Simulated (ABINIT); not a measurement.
## What self-consistency adds to GW gaps

Aim: the change of gap from eigenvalue and quasiparticle self-consistency over a set of crystals.

Gaps and energies not marked as measured are computed: ABINIT 10.8.3, plane waves, norm-conserving files.

The database entry behind the starting cell differs from later determinations by our own check (0.1 to 0.3 % short, probably kX units), so it need not match the best structure at ambient conditions.

In doubt: a PseudoDojo file used here is known to give poor structures and forces (in some of the runs), which bears on pressures, cells, forces and phonons.

### 1. Method

Loops that did not settle are left out of this table. Each loop was run until the gap settled to 0.01 to 0.02 eV. evGW0 updates the levels in G alone, evGW those in G and W, QSGW levels and orbitals. Where a scheme ran at other bands or cutoff, its change from its own G0W0 step is added to the G0W0 column.

One of the inputs, for Cl (Cmce):

```
acell 3*1.0 Angstrom
rprim 
  3.145000000000 -2.250000000000 0.000000000000
  3.145000000000 2.250000000000 0.000000000000
  0.000000000000 0.000000000000 8.210000000000
ntypat 1
znucl 17
natom 4
typat 1 1 1 1
xred 
  0.870000000000 0.130000000000 0.100000000000
  0.630000000000 0.370000000000 0.600000000000
  0.130000000000 0.870000000000 0.900000000000
  0.370000000000 0.630000000000 0.400000000000
pp_dirpath "pseudos"
pseudos "Cl.upf"
ecut 25
ngkpt 4 4 1
nshiftk 1
shiftk 0 0 0
kptopt 1
chksymbreak 0
istwfk *1
occopt 1
irdwfk 1
optdriver 4
nband 91
gwcalctyp 0
ecutsigx 25
symsigma 1
nkptgw 2
kptgw 
  0.5000000000 0.5000000000 0.0000000000
  0.0000000000 0.0000000000 0.0000000000
bdgw 
  13 16
  13 16
ecuteps 3.9
irdscr 1
ppmodel 1
indata_prefix "in"
outdata_prefix "out"
tmpdata_prefix "tmp"
```

### 2. The crystals

| crystal | space group | atoms | Å³/atom | start | mesh | bands | screening cutoff (eV) |
| --- | --- | --- | --- | --- | --- | --- | --- |
| Cl (Cmce) | Cmce | 4 | 29.0 | PBE | 4×4×1 | 91 | 106.1 |
| CdS (Greenockite) | P6_3mc | 4 | 24.9 | PBE | 3×3×2 | 83 | 87.1 |
| CuCl (Nantokite) | F-43m | 2 | 19.7 | PBE | 4×4×4 | 116 | 163.3 |
| Mg2Ge (Fm-3m) | Fm-3m | 3 | 21.6 | PBE | 4×4×4 | 142 | 130.6 |
| MgO (P6_3/mmc) | P6_3/mmc | 4 | 11.0 | LDA | 3×3×4 | 45 | 106.1 |
| MgTe (F-43m) | F-43m | 2 | 33.8 | LDA | 4×4×4 | 44 | 87.1 |

### 3. Gaps on the mesh

In eV.

| crystal | start | G0W0 | evGW0 | evGW | QSGW |
| --- | --- | --- | --- | --- | --- |
| Cl (Cmce) | 2.47 | 5.70 | - | 7.00 | 7.22 |
| CdS (Greenockite) | 1.20 | 2.07 | 2.21 | 2.46 | 2.54 |
| CuCl (Nantokite) | 0.53 | 1.09 | 1.27 | 1.89 | 2.31 |
| Mg2Ge (Fm-3m) | 0.13 | 0.45 | 0.49 | 0.56 | 0.59 |
| MgO (P6_3/mmc) | 3.37 | 5.53 | 5.87 | 6.66 | 6.81 |
| MgTe (F-43m) | 2.18 | 3.33 | 3.50 | 3.78 | 3.82 |

### 4. Differences

| treatment | crystals | mean change from G0W0 (eV) | least | most | mean change (% of the gap) |
| --- | --- | --- | --- | --- | --- |
| evGW0 | 5 | +0.18 | +0.05 | +0.34 | +9 |
| evGW | 6 | +0.70 | +0.11 | +1.30 | +29 |
| QSGW | 6 | +0.86 | +0.14 | +1.53 | +38 |

### 5. What came out

| Quantity | Value |
| --- | --- |
| crystals | 6 |
| nearest to G0W0 | evGW0, +0.18 eV on average |
| farthest from G0W0 | QSGW, +0.86 eV on average |

Against G0W0 the mean changes are +0.18 eV (evGW0), +0.70 eV (evGW) and +0.86 eV (QSGW). Updating W usually weakens the screening, since the gap it sees is wider. Relative to its gap, CuCl (Nantokite) responds most to QSGW: +1.22 eV on 1.09 eV. For evGW0 the change grows with the gap (correlation 0.91). For evGW the change grows with the gap (correlation 0.83). Vertex terms are left out. In the updated screening the q = 0 part is built from Kohn-Sham bands under a rigid shift, the other q from the quasiparticle levels. For CdS, Mg2Ge and MgTe: the many-body steps are scalar-relativistic: spin-orbit coupling is not in them. For CuCl: a d shell, filled or nearly so, lies near the gap. One-shot GW converges very slowly in bands there, not always from below, and on a semilocal start the gap tends to come out low; starts rich in exact exchange can overshoot instead.

Measured cost of this study's runs, whether or not they are used above (ABINIT), on shared hosts:

| run | level | formula | atoms | k-mesh | cutoff | bands | screening cutoff | frequencies | hardware | runs | wall time |
| --- | --- | --- | --- | --- | --- | --- | --- | --- | --- | --- | --- |
| SCF | LDA | MgTe | 2 | 6×6×6 | 39 Ha | – | – | – | 8 MPI ranks of Arm Neoverse V1 | 1 | 12 s |
| bands | LDA | MgTe | 2 | – | 39 Ha | – | – | – | 8 MPI ranks of Arm Neoverse V1 | 1 | 15 s |
| states at fixed density | LDA | MgTe | 2 | 4×4×4 | 39 Ha | 67 | – | – | 8 MPI ranks of Arm Neoverse V1 | 1 | 9.5 s |
| screening | LDA | MgTe | 2 | 4×4×4 | 39 Ha | 61 | 3.9 Ha | plasmon pole | 8 MPI ranks of Arm Neoverse V1 | 1 | 12 s |
| G0W0 self-energy | LDA | MgTe | 2 | 4×4×4 | 39 Ha | 61 | 3.9 Ha | plasmon pole | 8 MPI ranks of Arm Neoverse V1 | 1 | 3.6 s |
| evGW0 self-energy, one cycle | LDA | MgTe | 2 | 4×4×4 | 39 Ha | 61 | 3.9 Ha | plasmon pole | 8 MPI ranks of Arm Neoverse V1 | 4 | 31 s each |
| screening, one cycle | LDA | MgTe | 2 | 4×4×4 | 39 Ha | 61 | 3.9 Ha | plasmon pole | 8 MPI ranks of Arm Neoverse V1 | 6 | 3.9 to 10 s each |
| evGW self-energy, one cycle | LDA | MgTe | 2 | 4×4×4 | 39 Ha | 61 | 3.9 Ha | plasmon pole | 8 MPI ranks of Arm Neoverse V1 | 3 | 31 s each |
| SCF | LDA | MgTe; MgO | 2 to 4 | 6×6×6 | 38 Ha to 39 Ha | – | – | – | 4 MPI ranks of Arm Neoverse V1 | 3 | 19 to 20 s each |
| bands | LDA | MgTe; MgO | 2 to 4 | – | 38 Ha to 39 Ha | – | – | – | 4 MPI ranks of Arm Neoverse V1 | 3 | 23 to 24 s each |
| states at fixed density | LDA | MgTe; MgO | 2 to 4 | 3×3×4 to 4×4×4 | 38 Ha to 39 Ha | 48 to 155 | – | – | 4 MPI ranks of Arm Neoverse V1 | 3 | 10 to 80 s each |
| screening | LDA | MgTe; MgO | 2 to 4 | 3×3×4 to 4×4×4 | 38 Ha to 39 Ha | 44 to 147 | 3.2 Ha to 8.3 Ha | plasmon pole | 4 MPI ranks of Arm Neoverse V1 | 3 | 9.1 to 57 s each |
| G0W0 self-energy | LDA | MgTe; MgO | 2 to 4 | 3×3×4 to 4×4×4 | 38 Ha to 39 Ha | 44 to 147 | 3.2 Ha to 8.3 Ha | plasmon pole | 4 MPI ranks of Arm Neoverse V1 | 3 | 2.7 to 23 s each |
| QSGW self-energy, one cycle | LDA | MgTe; MgO | 2 to 4 | 3×3×4 to 4×4×4 | 38 Ha to 39 Ha | 44 to 147 | 3.2 Ha to 8.3 Ha | plasmon pole | 4 MPI ranks of Arm Neoverse V1 | 14 | 79 s to 9.5 min each |
| screening, one cycle | LDA | MgTe; MgO | 2 to 4 | 3×3×4 to 4×4×4 | 38 Ha to 39 Ha | 44 to 147 | 3.2 Ha to 8.3 Ha | plasmon pole | 4 MPI ranks of Arm Neoverse V1 | 32 | 3.9 to 47 s each |
| SCF | LDA | MgO | 4 | 6×6×6 | 38 Ha | – | – | – | 8 MPI ranks of Arm Neoverse V2 | 1 | 10 s |
| bands | LDA | MgO | 4 | – | 38 Ha | – | – | – | 8 MPI ranks of Arm Neoverse V2 | 1 | 11 s |
| states at fixed density | LDA | MgO | 4 | 3×3×4 | 38 Ha | 235 | – | – | 8 MPI ranks of Arm Neoverse V2 | 1 | 51 s |
| screening | LDA | MgO | 4 | 3×3×4 | 38 Ha | 227 | 9 Ha | plasmon pole | 8 MPI ranks of Arm Neoverse V2 | 1 | 46 s |
| G0W0 self-energy | LDA | MgO | 4 | 3×3×4 | 38 Ha | 227 | 9 Ha | plasmon pole | 8 MPI ranks of Arm Neoverse V2 | 1 | 18 s |
| evGW0 self-energy, one cycle | LDA | MgO | 4 | 3×3×4 | 38 Ha | 227 | 9 Ha | plasmon pole | 8 MPI ranks of Arm Neoverse V2 | 3 | 7.7 to 7.9 min each |
| screening, one cycle | LDA | MgO | 4 | 3×3×4 | 38 Ha | 227 | 9 Ha | plasmon pole | 8 MPI ranks of Arm Neoverse V2 | 8 | 8.3 to 34 s each |
| evGW self-energy, one cycle | LDA | MgO | 4 | 3×3×4 | 38 Ha | 227 | 9 Ha | plasmon pole | 8 MPI ranks of Arm Neoverse V2 | 3 | 7.7 to 7.8 min each |
| evGW0 self-energy, one cycle | LDA | MgO | 4 | 3×3×4 | 38 Ha | 45 | 3.9 Ha | plasmon pole | 4 MPI ranks of Arm Neoverse V1 | 3 | 41 s each |
| evGW self-energy, one cycle | LDA | MgO | 4 | 3×3×4 | 38 Ha | 45 | 3.9 Ha | plasmon pole | 4 MPI ranks of Arm Neoverse V1 | 4 | 41 s each |
| SCF | PBE | Mg2Ge; CdS | 3 to 4 | 3×3×4 to 6×6×6 | 47 Ha to 56 Ha | – | – | – | 4 MPI ranks of Arm Neoverse V1 | 2 | 44 to 54 s each |
| bands | PBE | Mg2Ge; CdS | 3 to 4 | – | 47 Ha to 56 Ha | – | – | – | 4 MPI ranks of Arm Neoverse V1 | 2 | 58 to 100 s each |
| states at fixed density | PBE | Mg2Ge; CdS | 3 to 4 | 3×3×2 to 4×4×4 | 47 Ha to 56 Ha | 75 to 91 | – | – | 4 MPI ranks of Arm Neoverse V1 | 2 | 34 to 77 s each |
| screening | PBE | Mg2Ge; CdS | 3 to 4 | 3×3×2 to 4×4×4 | 47 Ha to 56 Ha | 69 to 83 | 3.2 Ha to 4 Ha | plasmon pole | 4 MPI ranks of Arm Neoverse V1 | 2 | 32 to 60 s each |
| G0W0 self-energy | PBE | Mg2Ge; CdS | 3 to 4 | 3×3×2 to 4×4×4 | 47 Ha to 56 Ha | 69 to 83 | 3.2 Ha to 4 Ha | plasmon pole | 4 MPI ranks of Arm Neoverse V1 | 2 | 4.9 to 10 s each |
| QSGW self-energy, one cycle | PBE | Mg2Ge; CdS | 3 to 4 | 3×3×2 to 4×4×4 | 47 Ha to 56 Ha | 69 to 83 | 3.2 Ha to 4 Ha | plasmon pole | 4 MPI ranks of Arm Neoverse V1 | 10 | 1.7 to 4.1 min each |
| screening, one cycle | PBE | Mg2Ge; CdS | 3 to 4 | 3×3×2 to 4×4×4 | 47 Ha to 56 Ha | 69 to 83 | 3.2 Ha to 4 Ha | plasmon pole | 4 MPI ranks of Arm Neoverse V1 | 16 | 10 to 53 s each |
| SCF | PBE | Mg2Ge | 3 | 6×6×6 | 56 Ha | – | – | – | 4 MPI ranks of Intel Xeon 6975P-C (Granite Rapids) | 1 | 28 s |
| bands | PBE | Mg2Ge | 3 | – | 56 Ha | – | – | – | 4 MPI ranks of Intel Xeon 6975P-C (Granite Rapids) | 1 | 38 s |
| states at fixed density | PBE | Mg2Ge | 3 | 4×4×4 | 56 Ha | 156 | – | – | 4 MPI ranks of Intel Xeon 6975P-C (Granite Rapids) | 1 | 87 s |
| screening | PBE | Mg2Ge | 3 | 4×4×4 | 56 Ha | 142 | 4.8 Ha | plasmon pole | 4 MPI ranks of Intel Xeon 6975P-C (Granite Rapids) | 1 | 2.1 min |
| G0W0 self-energy | PBE | Mg2Ge | 3 | 4×4×4 | 56 Ha | 142 | 4.8 Ha | plasmon pole | 4 MPI ranks of Intel Xeon 6975P-C (Granite Rapids) | 1 | 15 s |
| evGW0 self-energy, one cycle | PBE | Mg2Ge | 3 | 4×4×4 | 56 Ha | 142 | 4.8 Ha | plasmon pole | 4 MPI ranks of Intel Xeon 6975P-C (Granite Rapids) | 3 | 2.2 min each |
| screening, one cycle | PBE | Mg2Ge | 3 | 4×4×4 | 56 Ha | 142 | 4.8 Ha | plasmon pole | 4 MPI ranks of Intel Xeon 6975P-C (Granite Rapids) | 4 | 22 s to 1.8 min each |
| evGW self-energy, one cycle | PBE | Mg2Ge | 3 | 4×4×4 | 56 Ha | 142 | 4.8 Ha | plasmon pole | 4 MPI ranks of Intel Xeon 6975P-C (Granite Rapids) | 2 | 2.2 min each |
| SCF | PBE | CuCl | 2 | 6×6×6 | 42 Ha | – | – | – | 4 MPI ranks of Arm Neoverse V2 | 1 | 15 s |
| bands | PBE | CuCl | 2 | – | 42 Ha | – | – | – | 4 MPI ranks of Arm Neoverse V2 | 1 | 16 s |
| states at fixed density | PBE | CuCl | 2 | 4×4×4 | 42 Ha | 83 | – | – | 4 MPI ranks of Arm Neoverse V2 | 1 | 15 s |
| screening | PBE | CuCl | 2 | 4×4×4 | 42 Ha | 77 | 5 Ha | plasmon pole | 4 MPI ranks of Arm Neoverse V2 | 1 | 13 s |
| G0W0 self-energy | PBE | CuCl | 2 | 4×4×4 | 42 Ha | 77 | 5 Ha | plasmon pole | 4 MPI ranks of Arm Neoverse V2 | 1 | 3.3 s |
| QSGW self-energy, one cycle | PBE | CuCl | 2 | 4×4×4 | 42 Ha | 77 | 5 Ha | plasmon pole | 4 MPI ranks of Arm Neoverse V2 | 9 | 1.9 min each |
| screening, one cycle | PBE | CuCl | 2 | 4×4×4 | 42 Ha | 77 | 5 Ha | plasmon pole | 4 MPI ranks of Arm Neoverse V2 | 16 | 4 to 11 s each |
| SCF | PBE | CuCl; Cl | 2 to 4 | 6×6×4 to 6×6×6 | 25 Ha to 42 Ha | – | – | – | 8 MPI ranks of Arm Neoverse V2 | 2 | 8.9 to 15 s each |
| bands | PBE | CuCl; Cl | 2 to 4 | – | 25 Ha to 42 Ha | – | – | – | 8 MPI ranks of Arm Neoverse V2 | 2 | 10 to 17 s each |
| states at fixed density | PBE | CuCl; Cl | 2 to 4 | 4×4×2 to 4×4×4 | 25 Ha to 42 Ha | 111 to 124 | – | – | 8 MPI ranks of Arm Neoverse V2 | 2 | 24 to 31 s each |
| screening | PBE | CuCl; Cl | 2 to 4 | 4×4×2 to 4×4×4 | 25 Ha to 42 Ha | 101 to 116 | 4 Ha to 6 Ha | plasmon pole | 8 MPI ranks of Arm Neoverse V2 | 2 | 14 to 33 s each |
| G0W0 self-energy | PBE | CuCl; Cl | 2 to 4 | 4×4×2 to 4×4×4 | 25 Ha to 42 Ha | 101 to 116 | 4 Ha to 6 Ha | plasmon pole | 8 MPI ranks of Arm Neoverse V2 | 2 | 3.3 to 7.1 s each |
| evGW0 self-energy, one cycle | PBE | CuCl | 2 | 4×4×4 | 42 Ha | 116 | 6 Ha | plasmon pole | 8 MPI ranks of Arm Neoverse V2 | 2 | 63 to 64 s each |
| screening, one cycle | PBE | CuCl; Cl | 2 to 4 | 4×4×2 to 4×4×4 | 25 Ha to 42 Ha | 101 to 116 | 4 Ha to 6 Ha | plasmon pole | 8 MPI ranks of Arm Neoverse V2 | 18 | 4 to 32 s each |
| evGW self-energy, one cycle | PBE | CuCl | 2 | 4×4×4 | 42 Ha | 116 | 6 Ha | plasmon pole | 8 MPI ranks of Arm Neoverse V2 | 5 | 63 s each |
| SCF | PBE | CdS; Cl | 4 | 3×3×4 to 6×6×4 | 25 Ha to 47 Ha | – | – | – | 8 MPI ranks of Arm Neoverse V1 | 2 | 18 to 37 s each |
| bands | PBE | CdS; Cl | 4 | – | 25 Ha to 47 Ha | – | – | – | 8 MPI ranks of Arm Neoverse V1 | 2 | 20 to 51 s each |
| states at fixed density | PBE | CdS | 4 | 3×3×2 | 47 Ha | 161 | – | – | 6 MPI ranks of Arm Neoverse V1 | 1 | 87 s |
| screening | PBE | CdS; Cl | 4 | 4×4×1 to 3×3×2 | 25 Ha to 47 Ha | 91 to 147 | 3.9 Ha to 4.8 Ha | plasmon pole | 8 MPI ranks of Arm Neoverse V1 | 2 | 11 to 39 s each |
| G0W0 self-energy | PBE | CdS; Cl | 4 | 4×4×1 to 3×3×2 | 25 Ha to 47 Ha | 91 to 147 | 3.9 Ha to 4.8 Ha | plasmon pole | 8 MPI ranks of Arm Neoverse V1 | 2 | 4.6 to 6.1 s each |
| evGW0 self-energy, one cycle | PBE | CdS; Cl | 4 | 4×4×1 to 3×3×2 | 25 Ha to 47 Ha | 91 to 147 | 3.9 Ha to 4.8 Ha | plasmon pole | 8 MPI ranks of Arm Neoverse V1 | 8 | 61 s to 2.4 min each |
| screening, one cycle | PBE | CdS; Cl | 4 | 4×4×1 to 3×3×2 | 25 Ha to 47 Ha | 91 to 147 | 3.9 Ha to 4.8 Ha | plasmon pole | 8 MPI ranks of Arm Neoverse V1 | 12 | 5 to 22 s each |
| evGW self-energy, one cycle | PBE | CdS; Cl | 4 | 4×4×1 to 3×3×2 | 25 Ha to 47 Ha | 91 to 147 | 3.9 Ha to 4.8 Ha | plasmon pole | 8 MPI ranks of Arm Neoverse V1 | 6 | 61 s to 2.4 min each |
| SCF | PBE | Cl | 4 | 6×6×4 | 25 Ha | – | – | – | 4 MPI ranks of Intel Xeon Platinum 8259CL at 2.50GHz (Skylake/Cascade Lake) | 1 | 54 s |
| SCF | PBE | Cl | 4 | 6×6×4 | 25 Ha | – | – | – | 4 MPI ranks of AMD EPYC 7571 | 1 | 97 s |
| bands | PBE | Cl | 4 | – | 25 Ha | – | – | – | 4 MPI ranks of Intel Xeon Platinum 8259CL at 2.50GHz (Skylake/Cascade Lake) | 1 | 60 s |
| bands | PBE | Cl | 4 | – | 25 Ha | – | – | – | 4 MPI ranks of AMD EPYC 7571 | 1 | 1.7 min |
| states at fixed density | PBE | Cl | 4 | 4×4×2 | 25 Ha | 111 | – | – | 4 MPI ranks of Intel Xeon Platinum 8259CL at 2.50GHz (Skylake/Cascade Lake) | 1 | 91 s |
| states at fixed density | PBE | Cl | 4 | 4×4×2 | 25 Ha | 111 | – | – | 4 MPI ranks of AMD EPYC 7571 | 1 | 4.1 min |
| screening | PBE | Cl | 4 | 4×4×2 | 25 Ha | 101 | 4 Ha | plasmon pole | 4 MPI ranks of Intel Xeon Platinum 8259CL at 2.50GHz (Skylake/Cascade Lake) | 1 | 2.2 min |
| screening | PBE | Cl | 4 | 4×4×2 | 25 Ha | 101 | 4 Ha | plasmon pole | 4 MPI ranks of AMD EPYC 7571 | 1 | 5.6 min |
| G0W0 self-energy | PBE | Cl | 4 | 4×4×2 | 25 Ha | 101 | 4 Ha | plasmon pole | 4 MPI ranks of Intel Xeon Platinum 8259CL at 2.50GHz (Skylake/Cascade Lake) | 1 | 21 s |
| G0W0 self-energy | PBE | Cl | 4 | 4×4×2 | 25 Ha | 101 | 4 Ha | plasmon pole | 4 MPI ranks of AMD EPYC 7571 | 1 | 35 s |
| QSGW self-energy, one cycle | PBE | Cl | 4 | 4×4×2 | 25 Ha | 101 | 4 Ha | plasmon pole | 4 MPI ranks of Intel Xeon Platinum 8259CL at 2.50GHz (Skylake/Cascade Lake) | 5 | 8.2 to 11 min each |
| QSGW self-energy, one cycle | PBE | Cl | 4 | 4×4×2 | 25 Ha | 101 | 4 Ha | plasmon pole | 4 MPI ranks of AMD EPYC 7571 | 5 | 13 to 17 min each |
| screening, one cycle | PBE | Cl | 4 | 4×4×2 | 25 Ha | 101 | 4 Ha | plasmon pole | 4 MPI ranks of Intel Xeon Platinum 8259CL at 2.50GHz (Skylake/Cascade Lake) | 8 | 21 s to 2 min each |
| screening, one cycle | PBE | Cl | 4 | 4×4×2 | 25 Ha | 101 | 4 Ha | plasmon pole | 4 MPI ranks of AMD EPYC 7571 | 8 | 33 s to 4.8 min each |
| QSGW self-energy, one cycle | PBE | Cl | 4 | 4×4×2 | 25 Ha | 101 | 4 Ha | plasmon pole | 8 MPI ranks of Arm Neoverse V2 | 5 | 2.4 to 2.6 min each |
| states at fixed density | PBE | Cl | 4 | 4×4×1 | 25 Ha | 99 | – | – | 8 MPI ranks of Arm Neoverse V1 | 1 | 14 s |

Each time is that of one step. Some steps read the files of earlier runs, which need not all be listed here.

[Logs are printed without paths, hosts, clocks, repeated set-up lines and the standing remarks that a program may print on its own settings, such as how far it seeks lower states.]

[Left out beforehand: crystals with runaway screening, known faults of the files or negative or very small gaps, and measured values struck by readers.]

[Hosts, paths, dates, database ids (printed as entryN), source tags and the programs' standing remarks are cut or masked in the printed files.]
